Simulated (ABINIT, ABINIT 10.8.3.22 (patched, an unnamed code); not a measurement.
## Ca2Sn (Fm-3m): G0W0 on several meshes in ABINIT

Aim: the GW shift of Ca2Sn (Fm-3m) against the k mesh.

Program: ABINIT 10.8.3.22 (patched build). Level of theory: PBEsol and many-body steps on it, plane waves. Results are calculated unless marked as measured.

## (1) The structure

Symmetry: Fm-3m, No. 225, cubic system. The conventional cell has a = 7.561 Å, b = 7.561 Å, c = 7.561 Å, α = 90.00°, β = 90.00°, γ = 90.00°. Ca has 4 Sn at 3.27 Å nearest. Sn has 8 Ca at 3.27 Å nearest. Farther neighbours are not listed.

The cell and positions are those that the Materials Project relaxed with its own functionals (PBE, PBE+U or r2SCAN), kept fixed.

## (2) Empty states on the mesh, 2×2×2 mesh, 210 bands

This step: ABINIT 10.8.3.22 (patched build); DFT, PBEsol, plane waves, norm-conserving pseudopotentials.

The sums over transitions need many empty states on a uniform mesh; this step solves for them.

Input file run.abi:

```
acell 3*1.0 Angstrom
rprim 
  0.000000000000 3.780530860000 3.780530860000
  3.780530860000 0.000000000000 3.780530860000
  3.780530860000 3.780530860000 0.000000000000
ntypat 2
znucl 20 50
natom 3
typat 1 1 2
xred 
  0.750000000000 0.750000000000 0.750000000000
  0.250000000000 0.250000000000 0.250000000000
  0.000000000000 0.000000000000 0.000000000000
pp_dirpath "pseudos"
pseudos "Ca.upf, Sn.upf"
ecut 32
ngkpt 2 2 2
nshiftk 1
shiftk 0 0 0
kptopt 1
chksymbreak 0
iscf -2
irdden 1
istwfk *1
nband 210
nbdbuf 18
tolwfr 1e-09
nstep 60
prtvol 0
indata_prefix "in"
outdata_prefix "out"
tmpdata_prefix "tmp"
```

Started as:

```console
$ abinit run.abi > log
```

Numbers of over 12 decimals in the logs are rounded to 6 here.

Log:

```text
.Version 10.8.3.22 of ABINIT. v10.8.2 released Aug 2026.

 Symmetries : space group Fm -3 m (#225); Bravais cF (face-center cubic)
[... echo of the input left out ...]
== DATASET  1 ==================================================================
-   mpi_nproc: 1, omp_nthreads: -1 (-1 if OMP is not activated)

--- !DatasetInfo
iteration_state: {dtset: 1, }
dimensions: {natom: 3, nkpt: 3, mband: 210, nsppol: 1, nspinor: 1, nspden: 1, mpw: 6346, }
cutoff_energies: {ecut:  32.0, pawecutdg:  -1.0, }
[...]
2.81014    2.81014    2.84240    2.87963    2.87963    2.87963    2.89955    2.89955
   2.94494    2.94612    2.94612    2.94614    2.98960    2.98967    2.98984    3.04630
   3.04712    3.04985
 prteigrs : prtvol=0 or 1, do not print more k-points.

== END DATASET(S) ==============================================================
================================================================================

 -outvars: echo values of variables after computation  --------
            nband         210
             nkpt           3
          spgroup         225
 [... the other variables as echoed above ...]

 Calculation completed.
```

Run time: 2.9 min. Hardware: 1 MPI rank of Arm Neoverse V1, shared host; peak memory 0.16 GiB.

This step gave:

| Item | Value |
| --- | --- |
| gap | 0.6313 eV |
| k of the valence top | 0.5, 0, 0 |
| k of the conduction bottom | 0.5, 0.5, 0 |
| least direct gap | 0.6953 eV |
| k points computed | 3 |
| lowest point of the top converged band, above the valence top | 70.8620 eV |

On this mesh the gap is 0.631 eV.

The density comes from a self-consistent run that is not shown.

## (3) Screening, 2×2×2 mesh, 88 bands, screening to 114.3 eV

The RPA dielectric matrix is built and inverted for each q.

This step: RPA screening on PBEsol, plane waves, norm-conserving pseudopotentials.

run.abi: that of step 2 with these lines changed.

```diff
@@ -21,10 +21,11 @@
 chksymbreak 0
-iscf -2
-irdden 1
 istwfk *1
-nband 210
-nbdbuf 18
-tolwfr 1e-09
-nstep 60
-prtvol 0
+occopt 1
+irdwfk 1
+optdriver 3
+nband 88
+ecuteps 4.2
+inclvkb 2
+awtr 1
+symchi 1
 indata_prefix "in"
```

Started as:

```console
$ abinit run.abi > log
```

Log:

```text
.Version 10.8.3.22 of ABINIT. v10.8.2 released Aug 2026.

 Symmetries : space group Fm -3 m (#225); Bravais cF (face-center cubic)
[... echo of the input left out ...]
== DATASET  1 ==================================================================
-   mpi_nproc: 1, omp_nthreads: -1 (-1 if OMP is not activated)

--- !DatasetInfo
iteration_state: {dtset: 1, }
dimensions: {natom: 3, nkpt: 3, mband: 88, nsppol: 1, nspinor: 1, nspden: 1, mpw: 6346, }
cutoff_energies: {ecut:  32.0, pawecutdg:  -1.0, }
electrons: {nelect:   3.40000000E+01, charge:   0.00000000E+00, occopt:   1.00000000E+00, tsmear:   1.00000000E-02, }

 SCREENING: Calculation of the susceptibility and dielectric matrices

 Based on a program developped by R.W. Godby, V. Olevano, G. Onida, and L. Reining.
 Incorporated in ABINIT by V. Olevano, G.-M. Rignanese, and M. Torrent.
.Using double precision arithmetic ; gwpc =  8

[... cell and pseudopotentials left out ...]
--------------------------------------------------------------------------------

 ==== K-mesh for the wavefunctions ====
 Number of points in the irreducible wedge :     3
[... list of points left out ...]
 Together with 48 symmetry operations and time-reversal symmetry
 yields     8 points in the full Brillouin Zone.

 ==== Q-mesh for the screening function ====
 Number of points in the irreducible wedge :     3
[... list of points left out ...]
 Together with 48 symmetry operations and time-reversal symmetry
 yields     8 points in the full Brillouin Zone.

 setmesh: FFT mesh size selected  =    36x   36x   36
          total number of points  =        46656

 vcoul_init : cutoff-mode = AUXILIARY_FUNCTION
 q-points for optical limit:   1
     1)      0.000010    0.000020    0.000030

- screening: taking advantage of time-reversal symmetry
- Maximum band index for partially occupied states nbvw = 17
- Remaining bands to be divided among processors   nbcw = 71
- Number of bands treated by each node ~71

 Number of electrons calculated from density =   34.0000; Expected =   34.0000
 average of density, n =  0.046622
 r_s =    1.7236
 omega_plasma =   20.8282 [eV]

 calculating chi0 at frequencies [eV] :
  1    0.000000E+00    0.000000E+00
  2    0.000000E+00    2.082824E+01

--------------------------------------------------------------------------------
  q-point number  1        q = ( 0.000000, 0.000000, 0.000000) [r.l.u.]
--------------------------------------------------------------------------------
[... chi0 elements left out ...]
 For q-point:  0.000010 0.000020 0.000030
  dielectric constant =  46.3373
  dielectric constant without local fields =  59.8282

  Average fulfillment of the sum rule on Im[epsilon] for q-point    1 :     53.31  [%]
[... wings left out ...]
  q-point number  2        q = ( 0.500000, 0.000000, 0.000000) [r.l.u.]
--------------------------------------------------------------------------------
[... chi0 elements left out ...]
  Average fulfillment of the sum rule on Im[epsilon] for q-point    2 :     59.83  [%]

 [... 1 further q-points ...]
```

Run time: 23 s. Hardware: 1 MPI rank; peak memory 0.32 GiB.

Numbers from this step:

```
ε∞ with local fields, on this mesh, along the program's q direction : 46.34
the same without local fields                                       : 59.83
plasma frequency                                                    : 20.83 eV
plane waves in the screening matrix                                 : 307
```

Local fields lower ε∞ by 23 %. On a Γ-centred mesh this coarse the value itself is usually too large, while a short band sum pulls it down.

## (4) 2×2×2

The self-energy is evaluated for the states that the input lists, and the levels follow from it, in one-shot runs by the linearised quasiparticle equation.

This step: G0W0 on PBEsol, plane waves, norm-conserving pseudopotentials.

run.abi: that of step 3 with these lines changed.

```diff
@@ -24,8 +24,19 @@
 irdwfk 1
-optdriver 3
+optdriver 4
 nband 88
+gwcalctyp 0
+ecutsigx 32
+symsigma 1
+nkptgw 3
+kptgw 
+  0.5000000000 0.0000000000 0.0000000000
+  0.5000000000 0.5000000000 0.0000000000
+  0.0000000000 0.0000000000 0.0000000000
+bdgw 
+  16 19
+  16 19
+  15 20
 ecuteps 4.2
-inclvkb 2
-awtr 1
-symchi 1
+irdscr 1
+ppmodel 1
 indata_prefix "in"
```

Started as:

```console
$ abinit run.abi > log
```

Log:

```text
.Version 10.8.3.22 of ABINIT. v10.8.2 released Aug 2026.

 Symmetries : space group Fm -3 m (#225); Bravais cF (face-center cubic)
[... echo of the input left out ...]
== DATASET  1 ==================================================================
-   mpi_nproc: 1, omp_nthreads: -1 (-1 if OMP is not activated)

--- !DatasetInfo
iteration_state: {dtset: 1, }
dimensions: {natom: 3, nkpt: 3, mband: 88, nsppol: 1, nspinor: 1, nspden: 1, mpw: 6346, }
cutoff_energies: {ecut:  32.0, pawecutdg:  -1.0, }
electrons: {nelect:   3.40000000E+01, charge:   0.00000000E+00, occopt:   1.00000000E+00, tsmear:   1.00000000E-02, }

 SIGMA: Calculation of the GW corrections

 Based on a program developped by R.W. Godby, V. Olevano, G. Onida, and L. Reining.
 Incorporated in ABINIT by V. Olevano, G.-M. Rignanese, and M. Torrent.
.Using double precision arithmetic ; gwpc =  8

[... cell and pseudopotentials left out ...]
--------------------------------------------------------------------------------

 ==== K-mesh for the wavefunctions ====
 Number of points in the irreducible wedge :     3
[... list of points left out ...]
 Together with 48 symmetry operations and time-reversal symmetry
 yields     8 points in the full Brillouin Zone.

 ==== Q-mesh for screening function ====
 Number of points in the irreducible wedge :     3
[... list of points left out ...]
 Together with 48 symmetry operations and time-reversal symmetry
 yields     8 points in the full Brillouin Zone.

 vcoul_init : cutoff-mode = AUXILIARY_FUNCTION
 q-points for optical limit:   1
     1)      0.000010    0.000020    0.000030
 setmesh: FFT mesh size selected  =    54x   54x   54
          total number of points  =       157464

 Number of electrons calculated from density =   34.0000; Expected =   34.0000
 average of density, n =  0.046622
 r_s =    1.7236
 omega_plasma =   20.8282 [eV]

 === KS Band Gaps ===
  >>>> For spin  1
   Minimum direct gap =   0.6951 [eV], located at k-point      :   0.5000  0.5000  0.0000
   Fundamental gap    =   0.6314 [eV], Top of valence bands at :   0.5000  0.0000  0.0000
                                       Bottom of conduction at :   0.5000  0.5000  0.0000
 SIGMA fundamental parameters:
 PLASMON POLE MODEL  1
 number of plane-waves for SigmaX                 6231
 number of plane-waves for SigmaC and W            307
 number of plane-waves for wavefunctions          6231
 number of bands                                    88
 number of independent spin polarizations            1
 number of spinorial components                      1
 number of k-points in IBZ                           3
 number of q-points in IBZ                           3
 number of symmetry operations                      48
 number of k-points in BZ                            8
 number of q-points in BZ                            8
 number of frequencies for dSigma/dE                 9
 frequency step for dSigma/dE [eV]                0.25
 number of omega for Sigma on real axis              0
 max omega for Sigma on real axis  [eV]           0.00
 zcut for avoiding poles [eV]                     0.10

 EPSILON^-1 parameters (SCR file):
 dimension of the eps^-1 matrix on file            307
 dimension of the eps^-1 matrix used               307
 number of plane-waves for wavefunctions          6231
 number of bands                                    88
 number of q-points in IBZ                           3
 number of frequencies                               2
 number of real frequencies                          1
 number of imag frequencies                          1

 matrix elements of self-energy operator (all in [eV])

 Perturbative Calculation

--- !SelfEnergy_ee
iteration_state: {dtset: 1, }
kpoint     : [   0.500,    0.000,    0.000, ]
spin       : 1
KS_gap     :    2.299
QP_gap     :    3.309
Delta_QP_KS:    1.009
data: !SigmaeeData |
     Band     E0 <VxcDFT>   SigX SigC(E0)      Z dSigC/dE  Sig(E)    E-E0       E
       16   3.441 -10.359 -11.638   1.171   0.772  -0.296 -10.443  -0.084   3.358
       17   3.441 -10.359 -11.638   1.171   0.772  -0.296 -10.443  -0.084   3.358
       18   5.741 -10.260  -4.940  -4.095   0.756  -0.323  -9.334   0.926   6.667
       19   5.741 -10.260  -4.940  -4.095   0.756  -0.323  -9.334   0.926   6.667

--- !SelfEnergy_ee
iteration_state: {dtset: 1, }
kpoint     : [   0.500,    0.500,    0.000, ]
spin       : 1
KS_gap     :    0.695
QP_gap     :    1.425
Delta_QP_KS:    0.729
data: !SigmaeeData |
     Band     E0 <VxcDFT>   SigX SigC(E0)      Z dSigC/dE  Sig(E)    E-E0       E
       16   3.378  -9.815 -11.513   1.311   0.774  -0.292 -10.114  -0.299   3.078
       17   3.378  -9.815 -11.513   1.311   0.774  -0.292 -10.114  -0.299   3.078
[...]
--- !SelfEnergy_ee
iteration_state: {dtset: 1, }
kpoint     : [   0.000,    0.000,    0.000, ]
spin       : 1
KS_gap     :    1.830
QP_gap     :    2.157
Delta_QP_KS:    0.327
data: !SigmaeeData |
     Band     E0 <VxcDFT>   SigX SigC(E0)      Z dSigC/dE  Sig(E)    E-E0       E
[...]
18   5.065  -8.503  -4.506  -3.564   0.783  -0.277  -8.163   0.340   5.405
       19   5.329 -11.390  -5.593  -4.184   0.759  -0.318 -10.166   1.224   6.553
       20   5.329 -11.390  -5.593  -4.184   0.759  -0.318 -10.166   1.224   6.553

 New Fermi energy :        1.444393E-01 Ha ,    3.930393E+00 eV

 === QP Band Gaps ===
  >>>> For spin  1
   Minimum direct gap =   1.4246 [eV], located at k-point      :   0.5000  0.5000  0.0000
   Fundamental gap    =   1.1452 [eV], Top of valence bands at :   0.5000  0.0000  0.0000
                                       Bottom of conduction at :   0.5000  0.5000  0.0000

== END DATASET(S) ==============================================================
================================================================================

 -outvars: echo values of variables after computation  --------
           etotal      0.0000000000E+00
            nband          88
             nkpt           3
          spgroup         225
 [... the other variables as echoed above ...]

 Calculation completed.
```

Run time: 26 s. Hardware: 1 MPI rank; peak memory 0.34 GiB.

Numbers from this step:

| Item | Value |
| --- | --- |
| G0W0 gap on the points computed | 1.145 eV |
| starting gap on the mesh | 0.6313 eV |
| k of the valence top | 0.5, 0, 0 |
| k of the conduction bottom | 0.5, 0.5, 0 |
| Z at the valence top | 0.772 |
| Z at the conduction bottom | 0.781 |
| least direct G0W0 gap on the computed points | 1.425 eV |

The gap on the mesh goes from 0.63 eV to 1.15 eV, a correction of +0.51 eV.

## (5) Empty states on the mesh, 4×4×4 mesh, 96 bands

This step: DFT, PBEsol, plane waves, norm-conserving pseudopotentials.

Input file run.abi:

```
acell 3*1.0 Angstrom
rprim 
  0.000000000000 3.780530860000 3.780530860000
  3.780530860000 0.000000000000 3.780530860000
  3.780530860000 3.780530860000 0.000000000000
ntypat 2
znucl 20 50
natom 3
typat 1 1 2
xred 
  0.750000000000 0.750000000000 0.750000000000
  0.250000000000 0.250000000000 0.250000000000
  0.000000000000 0.000000000000 0.000000000000
pp_dirpath "pseudos"
pseudos "Ca.upf, Sn.upf"
ecut 32
ngkpt 4 4 4
nshiftk 1
shiftk 0 0 0
kptopt 1
chksymbreak 0
iscf -2
irdden 1
istwfk *1
nband 96
nbdbuf 8
tolwfr 1e-09
nstep 60
prtvol 0
indata_prefix "in"
outdata_prefix "out"
tmpdata_prefix "tmp"
```

Started as:

```console
$ abinit run.abi > log
```

Log:

```text
.Version 10.8.3.22 of ABINIT. v10.8.2 released Aug 2026.

 Symmetries : space group Fm -3 m (#225); Bravais cF (face-center cubic)
[... echo of the input left out ...]
== DATASET  1 ==================================================================
-   mpi_nproc: 1, omp_nthreads: -1 (-1 if OMP is not activated)

--- !DatasetInfo
iteration_state: {dtset: 1, }
dimensions: {natom: 3, nkpt: 8, mband: 96, nsppol: 1, nspinor: 1, nspden: 1, mpw: 6346, }
cutoff_energies: {ecut:  32.0, pawecutdg:  -1.0, }
[...]
1.31769    1.39923    1.46134    1.46134    1.46134    1.52883    1.52883    1.52883
   1.55681    1.55681    1.60652    1.60652    1.60652    1.62421    1.69912    1.70172
 prteigrs : prtvol=0 or 1, do not print more k-points.

== END DATASET(S) ==============================================================
================================================================================

 -outvars: echo values of variables after computation  --------
            nband          96
             nkpt           8
          spgroup         225
 [... the other variables as echoed above ...]

 Calculation completed.
```

The job ended after 2.5 min (1 MPI rank; peak memory 0.15 GiB).

This step gave:

```yaml
gap: 0.6313 eV
k_of_the_valence_top: 0.5, 0, 0
k_of_the_conduction_bottom: 0.5, 0.5, 0
least_direct_gap: 0.6953 eV
k_points_computed: 8
lowest_point_of_the_top_converged_band_above_the_valence_top: 36.25 eV
```

On this mesh the gap is 0.631 eV.

## (6) Screening, 4×4×4 mesh, 88 bands, screening to 114.3 eV

This step: RPA screening on PBEsol, plane waves, norm-conserving pseudopotentials.

run.abi: that of step 5 with these lines changed.

```diff
@@ -21,10 +21,11 @@
 chksymbreak 0
-iscf -2
-irdden 1
 istwfk *1
-nband 96
-nbdbuf 8
-tolwfr 1e-09
-nstep 60
-prtvol 0
+occopt 1
+irdwfk 1
+optdriver 3
+nband 88
+ecuteps 4.2
+inclvkb 2
+awtr 1
+symchi 1
 indata_prefix "in"
```

Started as:

```console
$ abinit run.abi > log
```

Log:

```text
.Version 10.8.3.22 of ABINIT. v10.8.2 released Aug 2026.

 Symmetries : space group Fm -3 m (#225); Bravais cF (face-center cubic)
[... echo of the input left out ...]
== DATASET  1 ==================================================================
-   mpi_nproc: 1, omp_nthreads: -1 (-1 if OMP is not activated)

--- !DatasetInfo
iteration_state: {dtset: 1, }
dimensions: {natom: 3, nkpt: 8, mband: 88, nsppol: 1, nspinor: 1, nspden: 1, mpw: 6346, }
cutoff_energies: {ecut:  32.0, pawecutdg:  -1.0, }
electrons: {nelect:   3.40000000E+01, charge:   0.00000000E+00, occopt:   1.00000000E+00, tsmear:   1.00000000E-02, }

 SCREENING: Calculation of the susceptibility and dielectric matrices

 Based on a program developped by R.W. Godby, V. Olevano, G. Onida, and L. Reining.
 Incorporated in ABINIT by V. Olevano, G.-M. Rignanese, and M. Torrent.
.Using double precision arithmetic ; gwpc =  8

[... cell and pseudopotentials left out ...]
--------------------------------------------------------------------------------

 ==== K-mesh for the wavefunctions ====
 Number of points in the irreducible wedge :     8
[... list of points left out ...]
 Together with 48 symmetry operations and time-reversal symmetry
 yields    64 points in the full Brillouin Zone.

 ==== Q-mesh for the screening function ====
 Number of points in the irreducible wedge :     8
[... list of points left out ...]
 Together with 48 symmetry operations and time-reversal symmetry
 yields    64 points in the full Brillouin Zone.

 setmesh: FFT mesh size selected  =    36x   36x   36
          total number of points  =        46656

 vcoul_init : cutoff-mode = AUXILIARY_FUNCTION
 q-points for optical limit:   1
     1)      0.000010    0.000020    0.000030

- screening: taking advantage of time-reversal symmetry
- Maximum band index for partially occupied states nbvw = 17
- Remaining bands to be divided among processors   nbcw = 71
- Number of bands treated by each node ~71

 Number of electrons calculated from density =   34.0000; Expected =   34.0000
 average of density, n =  0.046622
 r_s =    1.7236
 omega_plasma =   20.8282 [eV]

 calculating chi0 at frequencies [eV] :
  1    0.000000E+00    0.000000E+00
  2    0.000000E+00    2.082824E+01

--------------------------------------------------------------------------------
  q-point number  1        q = ( 0.000000, 0.000000, 0.000000) [r.l.u.]
--------------------------------------------------------------------------------
[... chi0 elements left out ...]
 For q-point:  0.000010 0.000020 0.000030
  dielectric constant =  15.5662
  dielectric constant without local fields =  19.3735

  Average fulfillment of the sum rule on Im[epsilon] for q-point    1 :     53.61  [%]
[... wings left out ...]
  q-point number  2        q = ( 0.250000, 0.000000, 0.000000) [r.l.u.]
--------------------------------------------------------------------------------
[... chi0 elements left out ...]
  Average fulfillment of the sum rule on Im[epsilon] for q-point    2 :     65.05  [%]

 [... 6 further q-points ...]
```

Wall time 3.6 min (1 MPI rank); peak memory 0.68 GiB.

Numbers from this step:

| Quantity | Value |
| --- | --- |
| ε∞ with local fields, on this mesh, along the program's q direction | 15.57 |
| the same without local fields | 19.37 |
| plasma frequency | 20.83 eV |
| plane waves in the screening matrix | 307 |

[end of part 1 of 2]

[Paths, hosts, dates, memory and timing lines, banners, echoed tables and standing remarks are left out of the program output.]

[Logs are printed without paths, hosts, clocks, repeated set-up lines and the standing remarks that a program may print on its own settings, such as how far it seeks lower states.]

[Runs of the session that timed out or met a known fault of the program may be left out.]

[Hosts, paths, dates, database ids (printed as entryN), source tags and the programs' standing remarks are cut or masked in the printed files.]

[G0W0 gaps are taken among the corrected bands and points alone; a level outside them can change the order at an edge.]

[Where the unnamed code stands beside ABINIT at settings called matched, ABINIT's density can come from a denser mesh and the files from another edition; pairs whose starting gaps differed by over 0.03 eV were left out, so agreement reads better than it is.]
